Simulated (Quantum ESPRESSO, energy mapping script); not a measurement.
# VCl2O monolayer: J from the energies of magnetic orders, part 2 of 3

Aim: the exchange couplings of VCl2O monolayer from the energies of a few collinear orders, and the ordering temperature that they give.

PBE with U = 3.52 eV on V d, ortho-atomic projectors; plane waves, U on orthogonalised atomic orbitals unless named otherwise, collinear spin, no spin–orbit coupling.

So far. Step 3 (Order 1: parallel, cell A of 8 atoms): The run ends ferromagnetic.

**4. Order 2: compensated +−, cell A of 8 atoms**

Level of this step: PBE with U = 3.52 eV on V d, ortho-atomic projectors, GBRV potentials (Quantum ESPRESSO).

This order reverses 2 of the 2 neighbours at 3.52 Å, 2 of the 2 neighbours at 3.64 Å and 0 of the 4 neighbours at 5.06 Å, counted for an average magnetic atom.

Input file pw.in:

```
&control
  calculation = 'scf'
  prefix = 'pw'
  outdir = './tmp/'
  pseudo_dir = './pseudo/'
  verbosity = 'low'
/
&system
  ibrav = 0
  nat = 8
  ntyp = 4
  ecutwfc = 45
  ecutrho = 360
  nbnd = 46
  occupations = 'smearing'
  smearing = 'fd'
  degauss = 0.00367493
  nspin = 2
  starting_magnetization(1) = 0.1538
  starting_magnetization(2) = -0.1538
/
&electrons
  conv_thr = 2.0e-08
  electron_maxstep = 120
  mixing_beta = 0.3
  mixing_mode = 'plain'
/
ATOMIC_SPECIES
  V1 50.9415 V.upf
  V2 50.9415 V.upf
  Cl 35.4500 Cl.upf
  O 15.9990 O.upf
CELL_PARAMETERS angstrom
  3.64216000 3.51788800 0.00000000
  0.00000000 7.03577600 0.00000000
  0.00000000 0.00000000 18.32939500
ATOMIC_POSITIONS crystal
  V1 0.50000000 0.75000000 0.50000000
  V2 0.50000000 0.25000000 0.50000000
  Cl 0.50000000 0.00000000 0.40917900
  Cl 0.50000000 0.50000000 0.40917900
  Cl 0.50000000 0.00000000 0.59082100
  Cl 0.50000000 0.50000000 0.59082100
  O 0.00000000 0.00000000 0.50000000
  O 0.00000000 0.50000000 0.50000000
K_POINTS automatic
  7 7 1 0 0 0
HUBBARD {ortho-atomic}
U V1-3d 3.52
U V2-3d 3.52
```

On the command line:

```console
$ OMP_NUM_THREADS=1 mpirun -n 4 pw.x -nk 4 -in pw.in > pw.out
```

The log of the run:

```text
[banner, memory and clock lines left out]
Program PWSCF v.7.5 starts
[...]
unit-cell volume          =    3169.6825 (a.u.)^3
     number of atoms/cell      =            8
[...]
number of electrons       =        66.00
     number of Kohn-Sham states=           46
     kinetic-energy cutoff     =      45.0000  Ry
     charge density cutoff     =     360.0000  Ry
     scf convergence threshold =      2.0E-08
[...]
Exchange-correlation= SLA  PW   PBE  PBE
[...]
Hubbard projectors: ortho-atomic
     Hubbard parameters of DFT+U (Dudarev formulation) in eV:
[...]
atomic species   magnetization
[...]
8 Sym. Ops., with inversion, found ( 4 have fractional translation)
[...]
number of k points=    16  Fermi-Dirac smearing, width (Ry)=  0.0037
[...]
Number of occupied Hubbard levels =    6.0000
     Atomic wfc used for Hubbard projectors are orthogonalized
[...]
iteration #  1     ecut=    45.00 Ry     beta= 0.30
[...]
Number of occupied Hubbard levels =    4.8422
[...]
total energy              =    -487.57056277 Ry
     estimated scf accuracy    <       2.22748395 Ry
     total magnetization       =     0.00 Bohr mag/cell
     absolute magnetization    =     3.02 Bohr mag/cell
     iteration #  2     ecut=    45.00 Ry     beta= 0.30
[...]
total energy              =    -487.93743698 Ry
     estimated scf accuracy    <       0.90763473 Ry
     total magnetization       =     0.00 Bohr mag/cell
     absolute magnetization    =     3.61 Bohr mag/cell
     iteration #  3     ecut=    45.00 Ry     beta= 0.30
[...]
total energy              =    -488.08449312 Ry
     estimated scf accuracy    <       0.18416898 Ry
     total magnetization       =     0.00 Bohr mag/cell
     absolute magnetization    =     2.90 Bohr mag/cell
[...]
total energy              =    -488.12299714 Ry
[...]
iteration # 16     ecut=    45.00 Ry     beta= 0.30
[...]
total energy              =    -488.12299718 Ry
     estimated scf accuracy    <       0.00000003 Ry
     total magnetization       =    -0.00 Bohr mag/cell
     absolute magnetization    =     2.60 Bohr mag/cell
     iteration # 17     ecut=    45.00 Ry     beta= 0.30
[...]
Magnetic moment per site  (integrated on atomic sphere of radius R)
     atom   1 (R=0.148)  charge=  9.1909  magn=  0.8427
     atom   2 (R=0.148)  charge=  9.1909  magn= -0.8427
[...]
eigenvectors (columns):
[...]
occupation matrix ns (before diag.):
[...]
SPIN  2
     eigenvalues:
[...]
eigenvectors (columns):
[...]
occupation matrix ns (before diag.):
[...]
0.263  0.000  0.000  0.514 -0.000
       0.000  0.000  0.000 -0.000  0.279
     Number of occupied Hubbard levels =    6.5449
 ------ SPIN UP ------------
          k = 0.0000 0.0000 0.0000 ( 16193 PWs)   bands (ev):
   -69.1953 -68.0262 -43.1135 -42.9244 -42.9087 -42.5773 -41.4711 -41.4228
   -21.0290 -19.9853 -17.7011 -17.4113 -17.2385 -17.1303  -9.3221  -7.8025
    -7.7547  -7.3165  -6.6028  -6.4590  -6.3047  -6.2500  -6.1322  -5.8645
[...]
-0.0728   1.3690   2.8218   3.1559   3.6214   4.7191
          k =-0.0993 0.1028 0.0000 ( 16142 PWs)   bands (ev):
[...]
-0.0322   1.3452   2.9647   3.2859   3.7741   4.8354
          k =-0.1986 0.2056 0.0000 ( 16135 PWs)   bands (ev):
[...]
0.1071   1.2655   3.3435   3.6515   4.1865   5.1159
          k =-0.2979 0.3084 0.0000 ( 16160 PWs)   bands (ev):
[...]
k = 0.1986 0.0000 0.0000 ( 16173 PWs)   bands (ev):
[...]
k = 0.0000 0.2056 0.0000 ( 16162 PWs)   bands (ev):
[...]
k = 0.4965-0.3084 0.0000 ( 16167 PWs)   bands (ev):
[...]
k = 0.3972-0.2056 0.0000 ( 16163 PWs)   bands (ev):
[...]
k = 0.2979-0.1028 0.0000 ( 16170 PWs)   bands (ev):
[...]
------ SPIN DOWN ----------
[...]
k =-0.2979 0.3084 0.0000 ( 16160 PWs)   bands (ev):
[...]
k =-0.0993 0.3084 0.0000 ( 16148 PWs)   bands (ev):
[...]
k = 0.3972 0.0000 0.0000 ( 16125 PWs)   bands (ev):
[...]
k = 0.4965-0.1028 0.0000 ( 16153 PWs)   bands (ev):
[...]
k = 0.5958 0.0000 0.0000 ( 16170 PWs)   bands (ev):
[...]
-0.0260   1.3879   4.6010   4.8580   5.0862   5.3319
          k = 0.6951-0.1028 0.0000 ( 16156 PWs)   bands (ev):
[...]
-5.6491  -5.3902  -4.9975  -4.9079  -4.8131  -4.5975  -4.4596  -4.4434
    -4.1825  -2.4510  -1.9871  -0.9082  -0.8013  -0.1889  -0.1346  -0.0941
    -0.0609   1.4899   4.7187   4.7276   5.0508   5.4223
     the Fermi energy is    -3.2048 ev
!    total energy              =    -488.12299719 Ry
     estimated scf accuracy    <          9.3E-09 Ry
     smearing contrib. (-TS)   =      -0.00000000 Ry
     internal energy E=F+TS    =    -488.12299719 Ry
     The total energy is F=E-TS. E is the sum of the following terms:
     one-electron contribution =   -2309.13582572 Ry
     hartree contribution      =    1156.74070129 Ry
     xc contribution           =     -91.16657810 Ry
     ewald contribution        =     755.01493484 Ry
     Hubbard energy            =       0.42377050 Ry
     total magnetization       =    -0.00 Bohr mag/cell
     absolute magnetization    =     2.60 Bohr mag/cell
     convergence has been achieved in  17 iterations
```

Elapsed: 5 min, on 4 MPI ranks of Arm Neoverse V1, shared host; peak memory 2.8 GiB.

Spin moment in the sphere by atom:

```
atom  spin moment in the sphere (μB)
  V1                           0.843
  V2                          -0.843
 Cl3                           0.000
 Cl4                           0.000
 Cl5                           0.000
 Cl6                           0.000
  O7                           0.000
  O8                           0.000
```

The run ends antiferromagnetic, 8.86 meV a magnetic atom above the parallel order of its cell, a difference that unlike orbital or electronic states can set, not exchange alone.

**5. Run 3 (parallel; cell B, 8 atoms)**

The parallel order again, as the reference for this cell.

This run holds the same structure in another cell (a 5.064 → 7.284 Å, b 7.036 → 3.518 Å, γ 46.0 → 90.0°).

Input file pw.in:

```
&control
  calculation = 'scf'
  prefix = 'pw'
  outdir = './tmp/'
  pseudo_dir = './pseudo/'
  verbosity = 'low'
/
&system
  ibrav = 0
  nat = 8
  ntyp = 3
  ecutwfc = 45
  ecutrho = 360
  nbnd = 48
  occupations = 'smearing'
  smearing = 'fd'
  degauss = 0.00367493
  nspin = 2
  starting_magnetization(1) = 0.1538
/
&electrons
  conv_thr = 2.0e-08
  electron_maxstep = 120
  mixing_beta = 0.3
  mixing_mode = 'plain'
/
ATOMIC_SPECIES
  V 50.9415 V.upf
  Cl 35.4500 Cl.upf
  O 15.9990 O.upf
CELL_PARAMETERS angstrom
  7.28432000 0.00000000 0.00000000
  0.00000000 3.51788800 0.00000000
  0.00000000 0.00000000 18.32939500
ATOMIC_POSITIONS crystal
  V 0.25000000 0.00000000 0.50000000
  V 0.75000000 0.00000000 0.50000000
  Cl 0.25000000 0.50000000 0.40917900
  Cl 0.75000000 0.50000000 0.40917900
  Cl 0.25000000 0.50000000 0.59082100
  Cl 0.75000000 0.50000000 0.59082100
  O 0.00000000 0.00000000 0.50000000
  O 0.50000000 0.00000000 0.50000000
K_POINTS automatic
  4 7 1 0 0 0
HUBBARD {ortho-atomic}
U V-3d 3.52
```

The log of the run:

```text
[banner, memory and clock lines left out]
Program PWSCF v.7.5 starts
[...]
unit-cell volume          =    3169.6825 (a.u.)^3
     number of atoms/cell      =            8
[...]
number of electrons       =        66.00
     number of Kohn-Sham states=           48
     kinetic-energy cutoff     =      45.0000  Ry
     charge density cutoff     =     360.0000  Ry
[...]
The total energy is F=E-TS. E is the sum of the following terms:
     one-electron contribution =   -2309.21119478 Ry
     hartree contribution      =    1156.82960509 Ry
     xc contribution           =     -91.17997944 Ry
     ewald contribution        =     755.01493484 Ry
     Hubbard energy            =       0.42236635 Ry
     total magnetization       =     2.00 Bohr mag/cell
     absolute magnetization    =     3.13 Bohr mag/cell
     convergence has been achieved in  17 iterations
[key lines of the parts left out:]
!    total energy              =    -488.12426849 Ry
the Fermi energy is    -3.4259 ev
```

Run time: 3.3 min. Hardware: 4 MPI ranks; peak memory 2.6 GiB; 13 min of CPU time.

The run ends ferromagnetic. For each magnetic atom its energy differs from the parallel run of the first cell by 0.22 meV, an error that one common reference would have brought in.

**6. Order 4: compensated +−, cell B of 8 atoms**

This order reverses 0 of the 2 neighbours at 3.52 Å, 2 of the 2 neighbours at 3.64 Å and 4 of the 4 neighbours at 5.06 Å, counted for an average magnetic atom.

pw.in, as its differences from that of step 5:

```diff
@@ -10,6 +10,6 @@
   nat = 8
-  ntyp = 3
+  ntyp = 4
   ecutwfc = 45
   ecutrho = 360
-  nbnd = 48
+  nbnd = 46
   occupations = 'smearing'
@@ -19,2 +19,3 @@
   starting_magnetization(1) = 0.1538
+  starting_magnetization(2) = -0.1538
 /
@@ -27,3 +28,4 @@
 ATOMIC_SPECIES
-  V 50.9415 V.upf
+  V1 50.9415 V.upf
+  V2 50.9415 V.upf
   Cl 35.4500 Cl.upf
@@ -35,4 +37,4 @@
 ATOMIC_POSITIONS crystal
-  V 0.25000000 0.00000000 0.50000000
-  V 0.75000000 0.00000000 0.50000000
+  V1 0.25000000 0.00000000 0.50000000
+  V2 0.75000000 0.00000000 0.50000000
   Cl 0.25000000 0.50000000 0.40917900
@@ -46,2 +48,3 @@
 HUBBARD {ortho-atomic}
-U V-3d 3.52
+U V1-3d 3.52
+U V2-3d 3.52
```

The log of the run:

```text
[banner, memory and clock lines left out]
Program PWSCF v.7.5 starts
[...]
unit-cell volume          =    3169.6825 (a.u.)^3
     number of atoms/cell      =            8
[...]
number of electrons       =        66.00
     number of Kohn-Sham states=           46
     kinetic-energy cutoff     =      45.0000  Ry
     charge density cutoff     =     360.0000  Ry
[...]
The total energy is F=E-TS. E is the sum of the following terms:
     one-electron contribution =   -2309.16756093 Ry
     hartree contribution      =    1156.77644224 Ry
     xc contribution           =     -91.16988059 Ry
     ewald contribution        =     755.01493484 Ry
     Hubbard energy            =       0.42299419 Ry
     total magnetization       =    -0.00 Bohr mag/cell
     absolute magnetization    =     2.62 Bohr mag/cell
     convergence has been achieved in  16 iterations
[key lines of the parts left out:]
!    total energy              =    -488.12307026 Ry
the Fermi energy is    -3.2132 ev
```

Elapsed: 3.3 min, on 4 MPI ranks; peak memory 2.6 GiB.

The run ends antiferromagnetic, 8.15 meV a magnetic atom above the parallel order of its cell, a difference that unlike orbital or electronic states can set, not exchange alone.

**7. Parallel start in cell C (8 atoms)**

A new cell needs its own zero of energy.

This run holds the same structure in another cell (a 7.284 → 3.642 Å, b 3.518 → 7.036 Å).

Input file pw.in:

```
&control
  calculation = 'scf'
  prefix = 'pw'
  outdir = './tmp/'
  pseudo_dir = './pseudo/'
  verbosity = 'low'
/
&system
  ibrav = 0
  nat = 8
  ntyp = 3
  ecutwfc = 45
  ecutrho = 360
  nbnd = 48
  occupations = 'smearing'
  smearing = 'fd'
  degauss = 0.00367493
  nspin = 2
  starting_magnetization(1) = 0.1538
/
&electrons
  conv_thr = 2.0e-08
  electron_maxstep = 120
  mixing_beta = 0.3
  mixing_mode = 'plain'
/
ATOMIC_SPECIES
  V 50.9415 V.upf
  Cl 35.4500 Cl.upf
  O 15.9990 O.upf
CELL_PARAMETERS angstrom
  3.64216000 0.00000000 0.00000000
  0.00000000 7.03577600 0.00000000
  0.00000000 0.00000000 18.32939500
ATOMIC_POSITIONS crystal
  V 0.50000000 0.00000000 0.50000000
  V 0.50000000 0.50000000 0.50000000
  Cl 0.50000000 0.25000000 0.40917900
  Cl 0.50000000 0.75000000 0.40917900
  Cl 0.50000000 0.25000000 0.59082100
  Cl 0.50000000 0.75000000 0.59082100
  O 0.00000000 0.00000000 0.50000000
  O 0.00000000 0.50000000 0.50000000
K_POINTS automatic
  7 4 1 0 0 0
HUBBARD {ortho-atomic}
U V-3d 3.52
```

The log of the run:

```text
[banner, memory and clock lines left out]
Program PWSCF v.7.5 starts
[...]
unit-cell volume          =    3169.6825 (a.u.)^3
     number of atoms/cell      =            8
[...]
number of electrons       =        66.00
     number of Kohn-Sham states=           48
     kinetic-energy cutoff     =      45.0000  Ry
     charge density cutoff     =     360.0000  Ry
[...]
The total energy is F=E-TS. E is the sum of the following terms:
     one-electron contribution =   -2309.20869405 Ry
     hartree contribution      =    1156.82706448 Ry
     xc contribution           =     -91.17990249 Ry
     ewald contribution        =     755.01493484 Ry
     Hubbard energy            =       0.42236840 Ry
     total magnetization       =     2.00 Bohr mag/cell
     absolute magnetization    =     3.13 Bohr mag/cell
     convergence has been achieved in  17 iterations
[key lines of the parts left out:]
!    total energy              =    -488.12422953 Ry
the Fermi energy is    -3.4359 ev
```

Elapsed: 3.3 min, on 4 MPI ranks; peak memory 2.6 GiB; 13 min of CPU time.

The run ends ferromagnetic. For each magnetic atom its energy differs from the parallel run of the first cell by 0.48 meV, an error that one common reference would have brought in.

**8. Run 6 (compensated +−; cell C, 8 atoms)**

This order reverses 2 of the 2 neighbours at 3.52 Å, 0 of the 2 neighbours at 3.64 Å and 4 of the 4 neighbours at 5.06 Å, counted for an average magnetic atom.

pw.in, as its differences from that of step 7:

```diff
@@ -10,6 +10,6 @@
   nat = 8
-  ntyp = 3
+  ntyp = 4
   ecutwfc = 45
   ecutrho = 360
-  nbnd = 48
+  nbnd = 46
   occupations = 'smearing'
@@ -19,2 +19,3 @@
   starting_magnetization(1) = 0.1538
+  starting_magnetization(2) = -0.1538
 /
@@ -27,3 +28,4 @@
 ATOMIC_SPECIES
-  V 50.9415 V.upf
+  V1 50.9415 V.upf
+  V2 50.9415 V.upf
   Cl 35.4500 Cl.upf
@@ -35,4 +37,4 @@
 ATOMIC_POSITIONS crystal
-  V 0.50000000 0.00000000 0.50000000
-  V 0.50000000 0.50000000 0.50000000
+  V1 0.50000000 0.00000000 0.50000000
+  V2 0.50000000 0.50000000 0.50000000
   Cl 0.50000000 0.25000000 0.40917900
@@ -46,2 +48,3 @@
 HUBBARD {ortho-atomic}
-U V-3d 3.52
+U V1-3d 3.52
+U V2-3d 3.52
```

The log of the run:

```text
[banner, memory and clock lines left out]
Program PWSCF v.7.5 starts
[...]
unit-cell volume          =    3169.6825 (a.u.)^3
     number of atoms/cell      =            8
[...]
number of electrons       =        66.00
     number of Kohn-Sham states=           46
     kinetic-energy cutoff     =      45.0000  Ry
     charge density cutoff     =     360.0000  Ry
[...]
The total energy is F=E-TS. E is the sum of the following terms:
     one-electron contribution =   -2309.16631220 Ry
     hartree contribution      =    1156.77953681 Ry
     xc contribution           =     -91.17512861 Ry
     ewald contribution        =     755.01493484 Ry
     Hubbard energy            =       0.42313168 Ry
     total magnetization       =    -0.00 Bohr mag/cell
     absolute magnetization    =     3.00 Bohr mag/cell
     convergence has been achieved in  18 iterations
[key lines of the parts left out:]
!    total energy              =    -488.12383751 Ry
the Fermi energy is    -3.3402 ev
```

It took 3.6 min on 4 MPI ranks; peak memory 2.6 GiB.

The run ends antiferromagnetic, 2.66 meV a magnetic atom above the parallel order of its cell, a difference that unlike orbital or electronic states can set, not exchange alone.

(Continued in part 3 of 3.)

[Logs and program files are shortened in this print: banners, set-up blocks, solver, clock and traceback lines can be left out without a mark of their own.]

[Logs are printed without paths, hosts, clocks, repeated set-up lines and the standing remarks that a program may print on its own settings, such as how far it seeks lower states.]

[Hosts, paths, dates, database ids (printed as entryN), source tags and the programs' standing remarks are cut or masked in the printed files.]

[Where a cell is said to come from a database of computed structures, the database is the Materials Project.]
